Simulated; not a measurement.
# The GaAs/InP superlattice along [001]: levels across the interface, part 2 of 2

Wanted: how the levels line up in the GaAs/InP superlattice along [001]. Spin–orbit coupling is left out of the bands unless a step names it.

DFT, LDA, plane-wave PAW, default files, scalar-relativistic.

So far: The starting structure; Relaxing the atoms; Layer-resolved bands, DOS and potential.

### 3. Layer-resolved bands, DOS and potential (continued)

Shapes are the site's partial DOS without matrix elements, which overweights lines from ligand s bands. The intensity by emission energy less the core level's binding energy, zero at the valence-band maximum; read off at these points; 7 of 15 lines; values in % of the unpolarised maximum:

```tsv
emission energy less the core level's binding energy (eV)	Ga K-beta valence	Ga K-beta valence, E along x	Ga K-beta valence, E along y	Ga K-beta valence, E along z	Ga L3-N1	As K-beta valence	As K-beta valence, E along x
-16.0	3.76	3.86	3.88	3.53	1.52	2.48	2.52
-15.0	5.52	5.69	5.69	5.17	2.51	3.38	3.40
-14.0	7.78	8.08	8.02	7.25	4.00	3.68	3.68
-13.0	13.0	13.6	13.4	12.1	9.51	4.05	4.10
-12.0	24.5	25.8	25.1	22.7	23.2	5.17	5.30
-11.0	37.0	38.5	38.0	34.4	28.6	6.54	6.72
-10.8	37.9	39.2	39.2	35.2	27.1	6.77	6.97
-10.7	38.0	39.1	39.5	35.3	26.1	6.89	7.09
-10.6	37.8	38.8	39.5	35.2	24.9	7.01	7.21
-10.0	32.5	32.0	35.2	30.3	16.5	7.78	8.02
-9.0	19.5	18.6	21.6	18.3	10.0	10.3	10.7
-8.0	15.3	14.9	16.3	14.7	15.4	16.8	17.7
-7.0	19.5	19.2	20.1	19.1	57.8	31.0	32.9
-6.0	27.2	27.3	28.0	26.2	86.1	43.4	44.1
-5.0	35.0	35.3	36.5	33.3	39.5	46.8	46.6
-4.0	61.7	61.9	63.7	59.4	23.0	63.1	63.6
-3.0	94.3	95.5	96.7	90.8	19.1	89.2	89.9
-2.5	99.9	101	101	97.0	16.4	97.7	97.8
-2.4	99.9	101	101	97.3	15.8	98.7	98.5
-2.0	96.1	97.5	96.0	94.7	13.0	99.8	98.6
-1.0	64.9	65.5	62.5	66.6	6.31	80.5	76.2
0.0	30.5	30.8	29.0	31.6	2.54	44.8	41.0
1.0	14.6	14.7	14.1	14.9	1.49	21.8	20.2
```

Window up to 4.2 eV. Shell moments, by row:

```tsv
element	shell	occupied states an atom	centre of occupied part (eV)	rms width of occupied part (eV)	centre up to the window's top (eV)	rms width up to the window's top (eV)
Ga	4s	1.136	-6.986	2.769	-3.815	5.042
Ga	4p	1.84	-4.725	3.718	-1.775	4.77
Ga	3d	9.987	-14.81	0.733	-14.8	0.8413
As	4s	1.48	-10.21	2.558	-7.968	5.395
As	4p	3.545	-3.191	2.347	-2.056	3.186
In	5s	1.046	-6.458	2.719	-2.924	4.969
In	5p	1.732	-4.837	3.656	-1.539	4.837
In	4d	9.976	-14.21	1.02	-14.2	1.164
P	3s	1.39	-9.546	2.629	-6.95	5.491
P	3p	3.783	-3.176	2.332	-2.044	3.2
```

Table of broadened DOS, unweighted empty DOS by E, zero at the valence-band maximum; read off at these points:

```tsv
E (eV)	broadened DOS, unweighted empty DOS (states/eV/cell)
-0.94	0
-0.84	0
-0.74	0
-0.54	0
-0.44	3.7e-5
-0.34	1.6e-4
-0.24	5.6e-4
-0.04	0.00389
0.06	0.00767
0.16	0.0126
0.26	0.0176
0.36	0.0227
0.56	0.0551
0.66	0.111
0.76	0.220
0.86	0.399
0.96	0.656
1.16	1.38
1.26	1.86
1.36	2.48
1.46	3.29
1.66	5.43
1.76	6.58
1.86	7.66
1.96	8.66
2.06	9.59
2.26	11.3
2.36	12.0
2.46	12.3
2.56	12.2
2.66	11.7
2.86	9.94
2.96	9.17
3.06	8.58
3.16	8.10
3.36	7.37
3.46	7.27
3.56	7.46
```

The spectra weight each projected shell by its atomic cross section (Dirac–Hartree–Slater) and angular factor, for unpolarised light with the analyser at 90° from the beam. Broadening, on top of any smearing of the DOS itself: a Gaussian of 0.45 eV and a Lorentzian of 0.2 eV plus 0.05 times the binding energy (full widths), Fermi edge at 77 K. Curves are cut 10 eV under the photon energy, above any shell that the free atom's threshold puts out of reach, or at the lower edge of the window: 11.2 eV at 21.2 eV, 16.8 eV at 100 eV, 16.8 eV at 900 eV, 16.8 eV at 1486.7 eV and 16.8 eV at 8047.8 eV. Dipole terms alone, which is rough above 3 keV; no background, satellites or final-state effects.

How the area divides among the shells (%):

```tsv
shell	21.2 eV	100 eV	900 eV	1486.7 eV	8047.8 eV
Ga 4s	0.1	0.5	0.9	1.4	7.6
Ga 4p	8.4	0.2	0.6	0.8	1.2
Ga 3d	0.0	74.5	37.1	26.7	6.5
As 4s	0.1	1.0	1.8	2.9	16.4
As 4p	61.8	0.7	2.8	3.8	6.5
In 5s	0.1	0.3	0.7	1.1	8.1
In 5p	8.5	0.1	0.5	0.9	3.1
In 4d	0.0	16.4	52.5	59.1	43.8
P 3s	1.3	1.7	1.7	2.3	6.0
P 3p	19.7	4.4	1.3	1.1	0.5
```

Regions along c: GaAs middle from 2.7 to 6.8 Å, InP middle from 14.0 to 18.2 Å.

The largest force component on a free atom is 0.005 eV/Å, so the atoms are at rest for these settings too.

### 4. An end member: GaAs

System of this step: GaAs. It takes space group I-4m2 (No. 119, tetragonal). Conventional cell: a = 4.071 Å, b = 4.071 Å, c = 5.540 Å, α = 90.00°, β = 90.00°, γ = 90.00°. Nearest to Ga lie 4 As at 2.46 Å. As has 4 Ga at 2.46 Å nearest. Farther neighbours are not listed.

The pure end member fixes one end of the scale.

The input, input.yaml:

```yaml
crystal:
  lattice:
    - [4.0710612267, 0.0, 0.0]
    - [0.0, 4.0710612267, 0.0]
    - [0.0, 0.0, 5.539685]
  atoms:
    - { symbol: Ga, position: [0.0, 0.0, 0.0] }
    - { symbol: As, position: [0.5, 0.0, 0.25] }
    - { symbol: Ga, position: [0.5, 0.5, 0.5] }
    - { symbol: As, position: [0.0, 0.5, 0.75] }
kpoints:
  mp_grid: { grid: [8, 8, 6] }
scf:
  occupations: { method: fermi_dirac, width: 0.02 }
  n_extra_bands: 8
hamiltonian:
  xc: lda
  pseudopotentials: { kind: paw }
output:
  forces: true
  stress: true
  write_potential: true
  volumetric_format: []
  dos:
    projected: true
    de: 0.05
    e_range: [-30, 12]
    nscf_kmesh: { grid: [12, 12, 8] }
```

Launch:

```sh
dft run input.yaml --threads 4 --pin off --max-ram 10240MiB --backend cpu --events-out ev --progress --plain --runs-dir out
```

Wall time 7.6 s (4 threads of Intel Xeon Platinum 8488C (Sapphire Rapids), shared host); peak memory 0.6 GiB.

This step gave:

```
free energy                                    : -16962.5394 eV
energy at zero smearing                        : -16962.5393 eV
Fermi energy                                   : 7.801 eV
symmetry operations                            : 16
pressure                                       : -2.886 GPa
zero of energy                                 : Fermi level
share of occupied states in no projected shell : 0.002 of the occupied states in the window
DOS at the Fermi level                         : 0.0012 states/eV/cell
```

Maxima picked by a test of local sharpness, so broad peaks and shoulders can be missing; peaks within 0.45 eV of a curve's cut are left out. Valence peaks, by row:

```tsv
photon energy (eV)	binding energy (eV)	height (% of the maximum within 13 eV)	main shell	its share (%)
21.2	6.45	40.62	As 4p	94.23
21.2	2.3	100	As 4p	87.97
100	15	878.3	Ga 3d	99.91
100	6.5	13.94	Ga 3d	48.66
150	15	880.6	Ga 3d	99.92
150	6.5	13.38	Ga 3d	50.87
1487	15	776.6	Ga 3d	99.19
1487	11	94.78	As 4s	57.11
1487	6.5	68.15	Ga 4s	42.68
1487	2.4	78.2	As 4p	72.12
9252	15	52.41	Ga 3d	83.99
9252	10.9	100	As 4s	86.78
9252	6.5	66.15	Ga 4s	65.43
9252	2.5	41.59	As 4p	62.19
```

From the Fermi level. Table of planar mean, electrostatic potential by z:

z (Å), planar mean, electrostatic potential (eV) and a bar from the least value:
```
     0.00      -2.25 ###
     0.14      -2.24 ###
     0.28      -2.22 ###
     0.42      -2.28 ##
     0.55      -2.44 
     0.69      -2.45 
     0.83      -2.09 #####
     0.97      -1.48 #############
     1.11      -0.87 #####################
     1.25      -0.40 ############################
     1.52      -0.40 ############################
     1.66      -0.87 #####################
     1.80      -1.48 #############
     1.94      -2.09 #####
     2.08      -2.45 
     2.22      -2.44 
     2.35      -2.28 ##
     2.49      -2.22 ###
     2.63      -2.24 ###
     2.77      -2.25 ###
     2.91      -2.24 ###
     3.05      -2.22 ###
     3.19      -2.28 ##
     3.32      -2.44 
     3.46      -2.45 
     3.60      -2.09 #####
     3.74      -1.48 #############
     3.88      -0.87 #####################
     4.15      -0.22 ##############################
     4.29      -0.40 ############################
     4.43      -0.87 #####################
     4.57      -1.48 #############
     4.71      -2.09 #####
     4.85      -2.45 
     4.99      -2.44 
     5.12      -2.28 ##
     5.26      -2.22 ###
     5.40      -2.24 ###
```

The spectra weight each projected shell by its atomic cross section (Dirac–Hartree–Slater) and angular factor, for unpolarised light with the analyser at 60° from the beam. Broadening, on top of any smearing of the DOS itself: a Gaussian of 0.35 eV and a Lorentzian of 0.2 eV plus 0.08 times the binding energy (full widths), Fermi edge at 300 K. Curves are cut 10 eV under the photon energy, above any shell that the free atom's threshold puts out of reach, or at the lower edge of the window: 11.2 eV at 21.2 eV, 16.6 eV at 100 eV, 16.6 eV at 150 eV, 16.6 eV at 1486.7 eV and 16.6 eV at 9251.7 eV. Dipole terms alone, which is rough above 3 keV; no background, satellites or final-state effects.

Share of each shell in the spectrum's area (%), by photon energy:

```tsv
shell	21.2 eV	100 eV	150 eV	1486.7 eV	9251.7 eV
Ga 4s	0.2	0.6	0.5	3.7	20.2
Ga 4p	11.8	0.2	0.2	2.1	3.2
Ga 3d	0.0	97.2	97.3	76.7	16.1
As 4s	0.1	1.1	0.9	7.5	43.3
As 4p	87.9	0.9	1.0	10.0	17.1
```

Cross sections used, in Mb an electron:

```tsv
shell	21.2 eV	100 eV	150 eV	1486.7 eV	9251.7 eV
Ga 4s	0.0091	0.038	0.022	5.8e-4	1.2e-5
Ga 4p	0.35	0.0097	0.0076	2.1e-4	1.3e-6
Ga 3d	-	0.81	0.57	0.0015	1.2e-6
As 4s	0.0061	0.057	0.034	9.1e-4	2.0e-5
As 4p	1.3	0.021	0.017	5.2e-4	3.5e-6
```

The DOS rests on a finite mesh, so a small value at the Fermi level is uncertain. At the Fermi level the DOS is 0.00 states/eV a cell, a small value.

### 5. An end member: InP

System of this step: InP. It takes space group I-4m2 (No. 119, tetragonal). The conventional cell has a = 4.071 Å, b = 4.071 Å, c = 5.975 Å, α = 90.00°, β = 90.00°, γ = 90.00°. Nearest to In lie 4 P at 2.52 Å. P has 4 In at 2.52 Å nearest. Farther neighbours are not listed.

input.yaml, the sections that differ from step 4:

```yaml
crystal:
  lattice:
    - [4.0710612267, 0.0, 0.0]
    - [0.0, 4.0710612267, 0.0]
    - [0.0, 0.0, 5.975015]
  atoms:
    - { symbol: In, position: [0.0, 0.0, 0.0] }
    - { symbol: P, position: [0.5, 0.0, 0.25] }
    - { symbol: In, position: [0.5, 0.5, 0.5] }
    - { symbol: P, position: [0.0, 0.5, 0.75] }
# kpoints, scf, hamiltonian, output: as in step 4
```

It took 6.1 s on 4 threads; peak memory 0.53 GiB.

This step gave:

- free energy: -12367.0910 eV
- Fermi energy: 7.275 eV
- pressure: -0.1148 GPa
- gap on the k-mesh: 0.5012 eV
- zero of energy: valence-band maximum
- share of occupied states in no projected shell: 0.0022 of the occupied states in the window

From the valence-band maximum. Table of planar mean, electrostatic potential by z:

```tsv
z (Å)	planar mean, electrostatic potential (eV)
0.00	-4.89
0.15	-4.74
0.45	-3.62
0.60	-2.82
0.75	-2.28
1.05	-3.12
1.20	-4.08
1.34	-4.75
1.64	-4.75
1.79	-4.08
1.94	-3.12
2.24	-2.28
2.39	-2.82
2.54	-3.62
2.84	-4.74
2.99	-4.89
3.29	-4.30
3.44	-3.62
3.58	-2.82
3.88	-2.37
4.03	-3.12
4.18	-4.08
4.48	-4.99
4.63	-4.75
4.78	-4.08
5.08	-2.37
5.23	-2.28
5.38	-2.82
5.68	-4.30
5.83	-4.74
```

Recipe: projected DOS times atomic cross section and asymmetry factor (linear light, 30° from the polarisation), occupied states only, Fermi edge at 300 K, a Lorentzian width of 0.1 eV growing by 0.08 eV per eV of binding energy, and a resolution of 0.45 eV. Curves are cut 10 eV under the photon energy, above any shell that the free atom's threshold puts out of reach, or at the lower edge of the window: 11.2 eV at 21.2 eV, 16 eV at 40.8 eV, 16 eV at 1486.7 eV and 16 eV at 8047.8 eV. Matrix elements of the solid and inelastic losses aren't modelled, nor non-dipole terms, which matter above 3 keV.

Share of each shell in the spectrum's area (%), by photon energy:

```tsv
shell	21.2 eV	40.8 eV	1486.7 eV	8047.8 eV
In 5s	0.1	0.3	1.9	15.2
In 5p	29.6	0.5	1.4	5.4
In 4d	0.0	94.7	91.2	67.3
P 3s	4.6	2.2	3.9	11.3
P 3p	65.6	2.4	1.7	0.8
```

Cross sections used, in Mb an electron:

```tsv
shell	21.2 eV	40.8 eV	1486.7 eV	8047.8 eV
In 5s	0.0079	0.041	5.0e-4	1.9e-5
In 5p	0.37	0.050	2.4e-4	4.9e-6
In 4d	-	2.9	0.0031	1.4e-5
P 3s	0.075	0.21	7.5e-4	1.1e-5
P 3p	0.40	0.15	1.6e-4	4.8e-7
```

### 6. Summary of results

**Reading.** No offset is given: the route used here needs clear gaps, and this functional, which underestimates gaps, leaves none in GaAs. A full set of core levels wasn't obtained in this session. At 21.2 eV the valence spectrum has its highest listed peaks within 10.8 eV at 2.2 eV (As 4p) and 6.2 eV (As 4p). At 1486.7 eV the valence spectrum has its highest listed peaks within 13 eV at 2.3 eV (mixed, As 4p leading), 6.1 eV (mixed, Ga 4s leading) and 10.6 eV (mixed, As 4s leading), and the deeper In 4d line at 14.4 eV is higher still (without the spin–orbit splitting that a measurement shows). The shell named is the one with most of the intensity, cross sections included, not always the one with most states there. In the main run, from 1486.7 eV towards hard X-rays the As 4s share grows by 14 points, as its cross section falls more slowly with photon energy than those of the shells it gains on. Semilocal functionals put filled localised shells such as Ga 3d too near the top of the filled states. Spin–orbit coupling is left out, which matters for the heavy atoms here.

[Logs are printed without paths, hosts, clocks, repeated set-up lines and the standing remarks that a program may print on its own settings, such as how far it seeks lower states.]

[Hosts, paths, dates, database ids (printed as entryN), source tags and the programs' standing remarks are cut or masked in the printed files.]

[Maps of the electrostatic potential energy from the program leave out the sawtooth potential of an applied field or a dipole correction, so their vacuum need not be flat; work functions include it.]
